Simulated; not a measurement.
## GdTl: parallel and opposed starts

A self-consistent run ends on one state, which hangs on the start. Several orders of GdTl are therefore started and their energies compared.

Program: an electronic-structure code. Level of theory: LDA with U = 4.8 eV on Gd f; plane-wave spin-polarised DFT, collinear, default PAW files, self-consistent single point. Results are calculated unless marked as measured.

Most raw output is cut from this account.

In doubt: warnings of the run leave room for a lower electronic state (steps 4, 5), so energies may not be the lowest and differences between runs may mislead.

**1. The structure**

The structure is cubic, space group Pm-3m (No. 221). Conventional cell: a = 3.814 Å, b = 3.814 Å, c = 3.814 Å, α = 90.00°, β = 90.00°, γ = 90.00°. Nearest to Gd lie 8 Tl at 3.30 Å. Nearest to Tl lie 8 Gd at 3.30 Å. Farther neighbours are not listed.

**2. Run 1 (ferro +)**

The first start has every moment pointing the same way.

Input file input.yaml:

```yaml
crystal:
  lattice:
    - [3.81356485, 0.0, 0.0]
    - [0.0, 3.81356485, 0.0]
    - [0.0, 0.0, 3.81356485]
  atoms:
    - { symbol: Gd, position: [0.0, 0.0, 0.0], spin: 7.0 }
    - { symbol: Tl, position: [0.5, 0.5, 0.5] }
magnetization:
  spin_polarized: true
kpoints:
  mp_grid: { grid: [10, 10, 10] }
hamiltonian:
  xc: lda
  hubbard: { sites: [{ species: Gd, l: f, u_eff: 4.8 }] }
scf:
  occupations: { method: fermi_dirac, width: 0.1 }
checkpoint:
  write: ground.run
  compress: false
  write_wavefunctions: false
  write_every: 100000
output:
  write_density: true
  write_potential: true
  elf: true
  volumetric_format: npy
```

Command:

```
> dft run input.yaml --threads 2 --pin off --max-ram 5120MiB --backend cpu --events-out ev --progress --plain --runs-dir out
```

Elapsed: 7.7 s, on 2 threads of Arm Neoverse V1, shared host; peak memory 0.49 GiB; 14 s of CPU time.

Site moment by atom:

| atom | site moment (μB) |
| --- | --- |
| Gd1 | 7.22 |
| Tl2 | -0.01 |

The run ends ferromagnetic, with moments up to 7.22 μB.

Spin density in the ac plane at fractional y = 0.000, with atoms of Gd within 0.2 Å of it.

Ten even steps from '0' (0 e/Å³) to '9' (14 e/Å³), each cell a mean:
```
74100000000025
31000000000002
00000000000000
00000000000000
00000000000000
00000000000000
00000000000000
00000000000000
00000000000000
00000000000000
00000000000000
11000000000001
64100000000014
96100000000037
```
Columns run along a (3.8 Å), rows up along c (3.8 Å). Atoms in or near the plane, at fractional coordinates: Gd at (0.00, 0.00).

Valence density in the ac plane at fractional y = 0.000, with atoms of Gd within 0.2 Å of it. It is the smooth field of the valence electrons, not physical close to the nuclei.

Ten steps, logarithmic in the rise over the least value, from '_' (0 e/Å³) to '@' (13 e/Å³), each cell a mean:
```
@@@@##++::________..--++%%@@
%%%%**==..__________::==##%%
**++==::..__________..--==++
----::..______________..::--
....______________________..
____________________________
____________________________
____________________________
____________________________
::::..________________....::
++==--::____________..::==++
####++--..__________::==**##
@@%%##==::________..--++%%@@
@@@@##++::________..--**%%@@
```
Columns run along a (3.8 Å), rows up along c (3.8 Å). Atoms in or near the plane, at fractional coordinates: Gd at (0.00, 0.00).

ELF in the ac plane at fractional y = 0.000, with atoms of Gd within 0.2 Å of it. It is the smooth field of the valence electrons, not physical close to the nuclei.

Ten even steps from '0' (0.11) to '9' (0.82), each cell a mean:
```
58972001004897
99951001002799
98620012100378
43100122200024
00001222210000
00012222222100
01122222222211
00112222222100
00001222221000
32000122210012
87410012100257
99840011001699
69972001003898
16983000004995
```
Columns run along a (3.8 Å), rows up along c (3.8 Å). Atoms in or near the plane, at fractional coordinates: Gd at (0.00, 0.00).

**3. Order 2, typed as antiferro q=(0,0,1/2) +−**

Wavevectors q are in fractions of the reciprocal vectors of the first cell as typed.

Opposed moments come next; the k mesh has the same density, so that energies compare.

The cell is doubled to 4 atoms to hold this order.

input.yaml, the sections that differ from step 2:

```yaml
crystal:
  lattice:
    - [3.81356485, 0.0, 0.0]
    - [0.0, 3.81356485, 0.0]
    - [0.0, 0.0, 7.6271297]
  atoms:
    - { symbol: Gd, position: [0.0, 0.0, 0.0], spin: 7.0 }
    - { symbol: Gd, position: [0.0, 0.0, 0.5], spin: -7.0 }
    - { symbol: Tl, position: [0.5, 0.5, 0.25] }
    - { symbol: Tl, position: [0.5, 0.5, 0.75] }
kpoints:
  mp_grid: { grid: [10, 10, 5] }
# magnetization, hamiltonian, scf, checkpoint: as in step 2
# output: removed
```

It took 17 s on 2 threads; peak memory 0.81 GiB; 34 s of CPU time.

Site moment by atom:

| atom | site moment (μB) |
| --- | --- |
| Gd1 | 7.26 |
| Gd2 | -7.26 |
| Tl3 | 0.00 |
| Tl4 | 0.00 |

The run ends antiferromagnetic, with moments up to 7.26 μB, 7.52 meV an atom below the first run in free energy.

**4. Order 3, typed as antiferro q=(1/2,1/2,1/2) +−**

The density is converged from the given moments; the state reached depends on that start.

The cell is doubled to 4 atoms to hold this order.

This run holds the same structure in another cell (a 3.814 → 7.627 Å, b 3.814 → 5.393 Å, c 7.627 → 5.393 Å, α 90.0 → 60.0°, β 90.0 → 45.0°, γ 90.0 → 45.0°).

input.yaml, the sections that differ from step 3:

```yaml
crystal:
  lattice:
    - [7.6271297, 0.0, 0.0]
    - [3.81356485, 3.81356485, 0.0]
    - [3.81356485, 0.0, 3.81356485]
  atoms:
    - { symbol: Gd, position: [0.0, 0.0, 0.0], spin: 7.0 }
    - { symbol: Gd, position: [0.5, 0.0, 0.0], spin: -7.0 }
    - { symbol: Tl, position: [0.75, 0.5, 0.5] }
    - { symbol: Tl, position: [0.25, 0.5, 0.5] }
kpoints:
  mp_grid: { grid: [5, 10, 10] }
# magnetization, hamiltonian, scf, checkpoint: as in step 3
```

Wall time 8.3 s (2 threads); peak memory 0.62 GiB.

Site moment by atom:

| atom | site moment (μB) |
| --- | --- |
| Gd1 | 7.15 |
| Gd2 | -7.15 |
| Tl3 | 0.00 |
| Tl4 | 0.00 |

The run ends antiferromagnetic, with moments up to 7.15 μB, 10.2 meV an atom above the first run in free energy.

**5. Start 4: antiferro q=(0,1/2,1/2) +−**

The cell is doubled to 4 atoms to hold this order.

This run holds the same structure in another cell (a 7.627 → 3.814 Å, b 5.393 → 7.627 Å, α 60.0 → 45.0°, β 45.0 → 90.0°, γ 45.0 → 90.0°).

input.yaml, the sections that differ from step 4:

```yaml
crystal:
  lattice:
    - [3.81356485, 0.0, 0.0]
    - [0.0, 7.6271297, 0.0]
    - [0.0, 3.81356485, 3.81356485]
  atoms:
    - { symbol: Gd, position: [0.0, 0.0, 0.0], spin: 7.0 }
    - { symbol: Gd, position: [0.0, 0.5, 0.0], spin: -7.0 }
    - { symbol: Tl, position: [0.5, 0.0, 0.5] }
    - { symbol: Tl, position: [0.5, 0.5, 0.5] }
kpoints:
  mp_grid: { grid: [10, 5, 10] }
# magnetization, hamiltonian, scf, checkpoint: as in step 4
```

Run time: 21 s. Hardware: 2 threads; peak memory 0.88 GiB; 40 s of CPU time.

The run ends antiferromagnetic, with moments up to 7.21 μB, 3.40 meV an atom above the first run in free energy.

**6. Energies of the orders**

Lowest of the starts tried; no proof of the ground state. Ranking, by row:

| typed order | final state | order kept | energy over the lowest (meV an atom) | energy (meV a magnetic atom) | largest moment (μB) | net moment (μB a cell) | atoms |
| --- | --- | --- | --- | --- | --- | --- | --- |
| antiferro q=(0,0,1/2) +- | antiferromagnetic | yes | 0 | 0 | 7.263 | 0 | 4 |
| ferro + | ferromagnetic | yes | 7.523 | 15.05 | 7.222 | 7.383 | 2 |
| antiferro q=(0,1/2,1/2) +- | antiferromagnetic | yes | 10.92 | 21.84 | 7.212 | 0 | 4 |
| antiferro q=(1/2,1/2,1/2) +- | antiferromagnetic | yes | 17.74 | 35.48 | 7.153 | 0 | 4 |

**7. Do the couplings give these energies?**

Couplings from a run on the lowest state (constrained moments), for some of the shells:

| pair | distance (Å) | mean J (meV) | range within the shell (meV) |
| --- | --- | --- | --- |
| Gd–Gd | 3.81 | 2.83 | 0.93 |
| Gd–Gd | 5.39 | -0.909 | 0.11 |
| Gd–Gd | 6.61 | -0.771 | 0 |
| Gd–Gd | 7.63 | 0.331 | 0.062 |
| Gd–Gd | 8.53 | -0.0857 | 0 |
| Gd–Gd | 9.34 | 0.0528 | 0.018 |

With E = −Σ J e·e over ordered pairs, summed pair by pair out to 10.79 Å, the orders cost (meV a magnetic atom):

| typed order | self-consistent | from the couplings |
| --- | --- | --- |
| antiferro q=(0,0,1/2) +- | 0.0 | 0.0 |
| ferro + | 15.0 | 12.4 |
| antiferro q=(0,1/2,1/2) +- | 21.8 | 20.5 |
| antiferro q=(1/2,1/2,1/2) +- | 35.5 | 29.9 |

**8. Summary of results**

| Property | Result |
| --- | --- |
| lowest state found | antiferromagnetic (typed antiferro q=(0,0,1/2) +−) |
| largest site moment in that state | 7.26 μB |
| net moment a cell in that state | 0 μB |
| next state | ferromagnetic, 15.0 meV a magnetic atom higher |

What this shows: Of the runs that finished, the antiferromagnetic state from the start «antiferro q=(0,0,1/2) +−» lies lowest, with moments up to 7.26 μB, 15 meV a magnetic atom below the next, a ferromagnetic state. The moments on Gd change by no more than 2 % between the orders, so they keep their size. A coupling run on the lowest state with moments reads a negative rotation (-8.5 meV a cell at q = (0.00, -0.50, 0.00) of its cell, a point of a coarse mesh), so another order, collinear or not, may lie lower; for orders in the ranking the self-consistent energies outweigh this reading. The couplings rank the orders as the self-consistent runs do; the largest miss is 5.60 meV, on an order at 35.5 meV. These are free energies at a smearing of 0.1 eV.

To bear in mind: Only free energies at a smearing of 0.1 eV are compared; with states at the Fermi level the differences shift at zero width. Only the starts of this study were tried; further patterns, canted and longer-period orders are not in the ranking. The cell is a computed entry of a database, at its computed volume; whether it is the phase that this substance takes at low temperature was not checked, so the results belong to this structure alone. The 4f shell is half filled, so it carries no orbital moment to first order.

[Logs and program files are shortened in this print: banners, set-up blocks, solver, clock and traceback lines can be left out without a mark of their own.]

[Logs are printed without paths, hosts, clocks, repeated set-up lines and the standing remarks that a program may print on its own settings, such as how far it seeks lower states.]

[Hosts, paths, dates, database ids (printed as entryN), source tags and the programs' standing remarks are cut or masked in the printed files.]

[Where a cell is said to come from a database of computed structures, the database is the Materials Project.]
